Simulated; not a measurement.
**TiS2: what the settings do to the optical spectrum**

Aim: to see which settings the spectrum of TiS2 depends on, and what each costs.

Method: DFT, PBE, plane-wave PAW, default files, scalar-relativistic, independent-particle optical response without local fields.

Report form: the programs' logs are mostly left out.

## (1) Starting point

The cell holds 3 atoms: 1 Ti and 2 S. Cell: a = 3.426 Å, b = 3.426 Å, c = 29.406 Å, α = 90.0°, β = 90.0°, γ = 120.0°. It derives from TiS2. One layer cut from layered TiS2. Vacuum lies along c. The height across the vacuum is the one that the program set for its solve, not the one typed.

## (2) Relaxation

Spectra hang on bond lengths, so the cell is first brought to its minimum.

This step: DFT, PBE, plane-wave PAW, default files, scalar-relativistic, relaxation.

input.yaml reads:

```yaml
crystal:
  lattice:
    - [3.42574169, 0.0, 0.0]
    - [-1.71287085, 2.96677933, 0.0]
    - [0.0, 0.0, 18.80316428]
  atoms:
    - { symbol: Ti, position: [0.0, 0.0, 0.50009234] }
    - { symbol: S, position: [0.66666667, 0.33333333, 0.5745397] }
    - { symbol: S, position: [0.33333333, 0.66666667, 0.4254603] }
  periodic: [true, true, false]
kpoints:
  mp_grid: { grid: [9, 9, 1] }
scf:
  occupations: { method: fermi_dirac, width: 0.05 }
hamiltonian:
  xc: pbe
  pseudopotentials: { kind: paw }
output:
  forces: true
  stress: true
relax:
  f_tol: 0.02
  max_steps: 50
  cell: {}
```

Launch:

```sh
> dft run input.yaml --threads 4 --pin off --max-ram 8192MiB --backend cpu --events-out ev --progress --plain --runs-dir out
```

The job ended after 6.3 s (4 threads of Arm Neoverse V2, shared host; peak memory 0.49 GiB).

With the open boundary the program solves in a cell lengthened to 29.4 Å along the normal; volumes below are of that cell.

The steps of the relaxation:

```csv
step,energy less that of the first step (eV),largest force component (eV/Å),volume (Å³)
1,0.0000,0.1747,298.87
2,-0.0028,0.0646,296.24
3,-0.0031,0.0064,296.62
4*,-0.0031,0.0065,296.62
```

Relaxation steps marked * repeat the geometry before them on a plane-wave basis chosen anew for their cell, so energy and pressure can jump there.

Forces are held to the 6 operations that the run works with; a distortion that breaks them can't arise in this run.

```csv
cell as run,before,after,change
a (Å),3.426,3.413,-0.4 %
b (Å),3.426,3.413,-0.4 %
```

The atoms that moved most (Å, along periodic axes as changes of fractional coordinates times the final cell, across vacuum about the mean position):

```csv
atom,dx,dy,dz,length
S2,0.000,0.000,0.020,0.020
S3,0.000,0.000,-0.019,0.019
```

The relaxed structure:

```xyz
3
Lattice="3.4128 0.0000 0.0000 -1.7064 2.9556 0.0000 0.0000 0.0000 29.4063" Properties=species:S:1:pos:R:3
Ti    0.0000    0.0000    9.4024
S     1.7064    0.9852   10.8234
S     0.0000    1.9704    7.9806
```

The relaxation ends with a largest force component of 0.0065 eV/Å.

## (3) Spectrum

The spectrum is a sum over vertical transitions between filled and empty bands at the fixed density, so many empty bands are needed.

This step: DFT, PBE, plane-wave PAW, default files, scalar-relativistic, independent-particle optical response without local fields.

input.yaml reads:

```yaml
crystal:
  lattice:
    - [3.4128299469, 2.9e-09, 0.0]
    - [-1.7064149759, 2.9555974314, 0.0]
    - [0.0, 0.0, 17.84]
  atoms:
    - { symbol: Ti, position: [0.0, 0.0, 0.5000224944] }
    - { symbol: S, position: [0.6666666667, 0.3333333333, 0.5796752095] }
    - { symbol: S, position: [0.3333333333, 0.6666666667, 0.4203247905] }
kpoints:
  mp_grid: { grid: [12, 12, 1] }
scf:
  occupations: { method: fermi_dirac, width: 0.1 }
hamiltonian:
  xc: pbe
  pseudopotentials: { kind: paw }
output:
  optics:
    e_range: [0, 10]
    de: 0.05
    sigma: 0.1
    drude_damping: 0.1
    nscf_kmesh: { grid: [21, 21, 1] }
    bands: { spectra_wanted_up_to: 10 }
```

The job ended after 26 s (4 threads; peak memory 1.5 GiB; 1.7 min of CPU time).

Read-outs, printed or worked out from the files:

| Quantity | Value |
| --- | --- |
| strongest absorbance peak | 1.599 eV |
| peak absorbance | 18.34 % |
| bands summed | 39 |
| spectra valid up to | 15.58 eV |
| program's estimate of the k-sum error in Im epsilon | 0.06 % |
| electrons in the f-sum | 16.72 |

The absorbance of the free sheet, E ∥ x or y has structure finer than the step of the table below, so its rows give means over 0.5 eV, whole bins alone (the curve runs from 0.3 to 10 eV). Peaks (eV: height): 1.60: 18.3, 3.85: 16.7, 6.70: 6.01, 7.90: 7.89.

Table of absorbance of the free sheet, E ∥ x or y by photon energy; means over each step:

```csv
photon energy (eV),"absorbance of the free sheet, E ∥ x or y (%)"
1.0,3.60
1.5,12.0
2.0,6.47
2.5,3.07
3.0,5.57
3.5,7.94
4.0,14.8
4.5,12.6
5.0,11.7
5.5,8.92
6.0,5.88
6.5,4.82
7.0,2.65
7.5,2.65
8.0,6.35
8.5,5.25
9.0,8.74
9.5,10.2
```

## (4) Open boundary along the normal

Images of the sheet along the normal can still act on each other, so their distance or their coupling is changed.

input.yaml, as its differences from that of step 3:

```diff
@@ -9,2 +9,3 @@
     - { symbol: S, position: [0.3333333333, 0.6666666667, 0.4203247905] }
+  periodic: [true, true, false]
 kpoints:
```

Elapsed: 39 s, on 4 threads; peak memory 1.6 GiB; 2.5 min of CPU time.

Numbers from this step:

| Item | Value |
| --- | --- |
| bands summed | 47 |
| spectra valid up to | 16.13 eV |
| electrons in the f-sum | 16.79 |

The absorbance of the free sheet has structure finer than the step of the table below, so its rows give means over 0.5 eV, whole bins alone (the curve runs from 0.3 to 10 eV). Peaks (eV: height): base run 1.60: 18.3, 3.85: 16.7, 6.70: 6.01, 7.90: 7.89; open boundary along the normal 1.60: 18.3, 3.85: 16.7, 6.70: 5.97, 7.90: 8.03.

The runs together. The absorbance of the free sheet by photon energy; means over each step:

```csv
photon energy (eV),base run (%),open boundary along the normal (%)
1.0,3.60,3.60
1.5,12.0,12.0
2.0,6.47,6.47
2.5,3.07,3.07
3.0,5.57,5.57
3.5,7.94,7.94
4.0,14.8,14.8
4.5,12.6,12.6
5.0,11.7,11.7
5.5,8.92,8.93
6.0,5.88,5.90
6.5,4.82,4.79
7.0,2.65,2.59
7.5,2.65,2.78
8.0,6.35,6.40
8.5,5.25,5.04
9.0,8.74,8.81
9.5,10.2,10.2
```

The strongest peak stays at 1.60 eV, at 1.5 times the base run's time.

## (5) Functional PBEsol

Another local or semilocal functional on the same cell shows how much of the result is the choice of functional.

This step: DFT, PBEsol, plane-wave PAW, default files, scalar-relativistic, independent-particle optical response without local fields.

input.yaml, as its differences from that of step 4:

```diff
@@ -9,3 +9,2 @@
     - { symbol: S, position: [0.3333333333, 0.6666666667, 0.4203247905] }
-  periodic: [true, true, false]
 kpoints:
@@ -15,3 +14,3 @@
 hamiltonian:
-  xc: pbe
+  xc: pbesol
   pseudopotentials: { kind: paw }
```

The job ended after 26 s (4 threads; peak memory 1.5 GiB; 1.7 min of CPU time).

Numbers from this step:

* strongest absorbance peak: 1.566 eV
* peak absorbance: 18.54 %
* bands summed: 39
* spectra valid up to: 15.62 eV
* electrons in the f-sum: 16.74

The absorbance of the free sheet has structure finer than the step of the table below, so its rows give means over 0.5 eV, whole bins alone (the curve runs from 0.3 to 10 eV). Peaks (eV: height): base run 1.60: 18.3, 3.85: 16.7, 6.70: 6.01, 7.90: 7.89; functional PBEsol 1.55: 18.4, 3.90: 16.5, 6.75: 5.96, 7.95: 9.84.

The runs together. Table of absorbance of the free sheet by photon energy; means over each step:

```csv
photon energy (eV),base run (%),functional PBEsol (%)
1.0,3.60,3.73
1.5,12.0,12.6
2.0,6.47,6.08
2.5,3.07,3.06
3.0,5.57,5.80
3.5,7.94,7.88
4.0,14.8,14.6
4.5,12.6,12.6
5.0,11.7,11.7
5.5,8.92,9.03
6.0,5.88,6.26
6.5,4.82,4.69
7.0,2.65,3.02
7.5,2.65,2.47
8.0,6.35,7.20
8.5,5.25,5.60
9.0,8.74,9.81
9.5,10.2,10.5
```

The strongest peak goes from 1.60 to 1.57 eV, at about the same cost.

## (6) A changed input

In this try the input is made faulty on purpose, to show what that does.

This step: DFT, PBE, plane-wave PAW, default files, scalar-relativistic, independent-particle optical response without local fields.

input.yaml, as its differences from that of step 5:

```diff
@@ -13,4 +13,5 @@
   occupations: { method: fermi_dirac, width: 0.1 }
+  max_iter: 60
 hamiltonian:
-  xc: pbesol
+  xc: pbe
   pseudopotentials: { kind: paw }
@@ -18,3 +19,3 @@
   optics:
-    e_range: [0, 10]
+    e_range: [10, 10]
     de: 0.05
```

Wall time 0.06 s (4 threads); peak memory 0.075 GiB.

The run ended with an error.

The program's message: “Error: invalid value for `output.optics.e_range`: [10, 10] eV must be finite with min < max”

The change that led to it: output.optics.e_range = [10, 10].

The base run's input doesn't have this fault.

## (7) Biaxial strain, x -2.0 %, y -2.0 %

How does the response follow a deformation of the cell?

input.yaml, as its differences from that of step 6:

```diff
@@ -2,4 +2,4 @@
   lattice:
-    - [3.4128299469, 2.9e-09, 0.0]
-    - [-1.7064149759, 2.9555974314, 0.0]
+    - [3.344573348, 2.8e-09, 0.0]
+    - [-1.6722866764, 2.8964854827, 0.0]
     - [0.0, 0.0, 17.84]
@@ -13,3 +13,2 @@
   occupations: { method: fermi_dirac, width: 0.1 }
-  max_iter: 60
 hamiltonian:
@@ -19,3 +18,3 @@
   optics:
-    e_range: [10, 10]
+    e_range: [0, 10]
     de: 0.05
```

Run time: 26 s. Hardware: 4 threads; peak memory 1.5 GiB.

Read-outs, printed or worked out from the files:

- strongest absorbance peak: 1.545 eV
- peak absorbance: 18.93 %
- spectra valid up to: 15.80 eV
- electrons in the f-sum: 16.77

The atoms keep their fractional positions in the strained cell; they aren't relaxed. Bands touch or overlap by little at this level, so the carriers are few and their weight hangs on smearing, mesh and functional.

The absorbance of the free sheet has structure finer than the step of the table below, so its rows give means over 0.25 eV, whole bins alone (the curve runs from 0.3 to 10 eV). Peaks (eV: height): base run 1.600: 18.3, 3.850: 16.7, 6.700: 6.01, 7.900: 7.89; biaxial strain, x -2.0 %, y -2.0 % 1.550: 18.9, 4.100: 18.8, 8.300: 10.1.

The runs together. Table of absorbance of the free sheet by photon energy; means over each step:

```csv
photon energy (eV),base run (%),"biaxial strain, x -2.0 %, y -2.0 % (%)"
0.50,1.29,1.24
0.75,2.35,2.01
1.00,3.59,3.56
1.25,5.15,6.33
1.50,13.6,16.3
1.75,12.3,10.6
2.00,6.04,5.53
2.25,3.99,3.79
2.50,2.97,3.07
2.75,3.43,2.80
3.00,6.03,5.55
3.25,6.60,6.09
3.50,7.41,6.40
3.75,12.7,7.82
4.00,14.9,14.3
4.25,13.6,15.4
4.50,12.4,13.1
4.75,12.2,12.2
5.00,12.1,12.5
5.25,9.96,12.9
5.50,8.93,10.3
5.75,8.21,8.41
6.00,5.77,8.31
6.25,4.14,6.47
6.50,4.65,3.98
6.75,4.71,4.31
7.00,2.39,5.20
7.25,2.05,3.00
7.50,2.34,2.04
7.75,5.24,2.12
8.00,6.90,4.41
8.25,4.95,8.92
8.50,5.43,6.88
8.75,5.54,5.64
9.00,9.54,8.21
9.25,9.95,10.0
9.50,10.1,9.84
9.75,11.3,10.5
```

The strongest peak goes from 1.60 to 1.55 eV, at about the same cost.

## (8) Functional LDA

The cell stays as it is, so only the potential changes with the functional.

This step: DFT, LDA, plane-wave PAW, default files, scalar-relativistic, independent-particle optical response without local fields.

input.yaml, as its differences from that of step 7:

```diff
@@ -2,4 +2,4 @@
   lattice:
-    - [3.344573348, 2.8e-09, 0.0]
-    - [-1.6722866764, 2.8964854827, 0.0]
+    - [3.4128299469, 2.9e-09, 0.0]
+    - [-1.7064149759, 2.9555974314, 0.0]
     - [0.0, 0.0, 17.84]
@@ -14,3 +14,3 @@
 hamiltonian:
-  xc: pbe
+  xc: lda
   pseudopotentials: { kind: paw }
```

The job ended after 27 s (4 threads; peak memory 1.5 GiB; 1.7 min of CPU time).

Numbers from this step:

* strongest absorbance peak: 1.522 eV
* peak absorbance: 18.41 %
* spectra valid up to: 15.69 eV
* electrons in the f-sum: 16.69

Bands touch or overlap by little at this level, so the carriers are few and their weight hangs on smearing, mesh and functional.

The absorbance of the free sheet has structure finer than the step of the table below, so its rows give means over 0.25 eV, whole bins alone (the curve runs from 0.3 to 10 eV). Peaks (eV: height): base run 1.600: 18.3, 3.850: 16.7, 6.700: 6.01, 7.900: 7.89; functional LDA 1.500: 18.2, 3.850: 16.2, 6.700: 6.02, 7.900: 9.93.

The runs together. The absorbance of the free sheet by photon energy; means over each step:

```csv
photon energy (eV),base run (%),functional LDA (%)
0.50,1.29,1.45
0.75,2.35,2.43
1.00,3.59,3.91
1.25,5.15,6.68
1.50,13.6,16.1
1.75,12.3,9.62
2.00,6.04,5.28
2.25,3.99,3.70
2.50,2.97,2.90
2.75,3.43,4.52
3.00,6.03,6.33
3.25,6.60,7.40
3.50,7.41,7.28
3.75,12.7,13.1
4.00,14.9,14.5
4.25,13.6,13.5
4.50,12.4,12.4
4.75,12.2,12.0
5.00,12.1,12.0
5.25,9.96,9.77
5.50,8.93,9.01
5.75,8.21,8.27
6.00,5.77,5.62
6.25,4.14,4.27
6.50,4.65,4.74
6.75,4.71,4.82
7.00,2.39,2.44
7.25,2.05,2.07
7.50,2.34,2.59
7.75,5.24,6.14
8.00,6.90,8.05
8.25,4.95,5.27
8.50,5.43,5.59
8.75,5.54,7.61
9.00,9.54,9.84
9.25,9.95,10.1
9.50,10.1,10.5
9.75,11.3,12.1
```

The strongest peak goes from 1.60 to 1.52 eV, at about the same cost.

## (9) The ladder

Missteps, static runs and runs along another axis are left out of this table.

Times are for 4 threads of Arm Neoverse V2, shared host. Results by setting:

```csv
no.,run,strongest absorbance peak (eV),time,memory (GiB)
1,spectrum,1.599,26 s,1.5
2,open boundary along the normal,1.599,39 s,1.6
3,functional PBEsol,1.566,26 s,1.5
4,"biaxial strain, x -2.0 %, y -2.0 %",1.545,26 s,1.5
5,functional LDA,1.522,27 s,1.5
```

## (10) Outcome

```json
{
 "strongest absorbance peak": "1.60 eV",
 "peak absorbance": "18.3 %"
}
```

In words: In the base run the highest peak of the absorbance, the carriers’ rise at the lowest energies apart, is 18.3 % of normally incident light, at 1.60 eV (E ∥ x, up to 10 eV). The carriers' damping of 0.1 eV is typed, not computed; it shapes the response at the lowest energies. The run has no spin polarisation; magnetic order or correlation, untested here, could change the spectrum. In the base run the cell is 17.8 Å high, and the in-plane polarisability is (ε − 1) times that height over 4π; a run in another cell uses its own height. The gap is so small that the smearing puts carriers across it; at a true gap they would be absent, and excitons are missing too. The Fermi-Dirac width of 0.1 eV acts as an electron temperature of 1200 K in the carriers' term.

[Logs are printed without paths, hosts, clocks, repeated set-up lines and the standing remarks that a program may print on its own settings, such as how far it seeks lower states.]

[Hosts, paths, dates, database ids (printed as entryN), source tags and the programs' standing remarks are cut or masked in the printed files.]
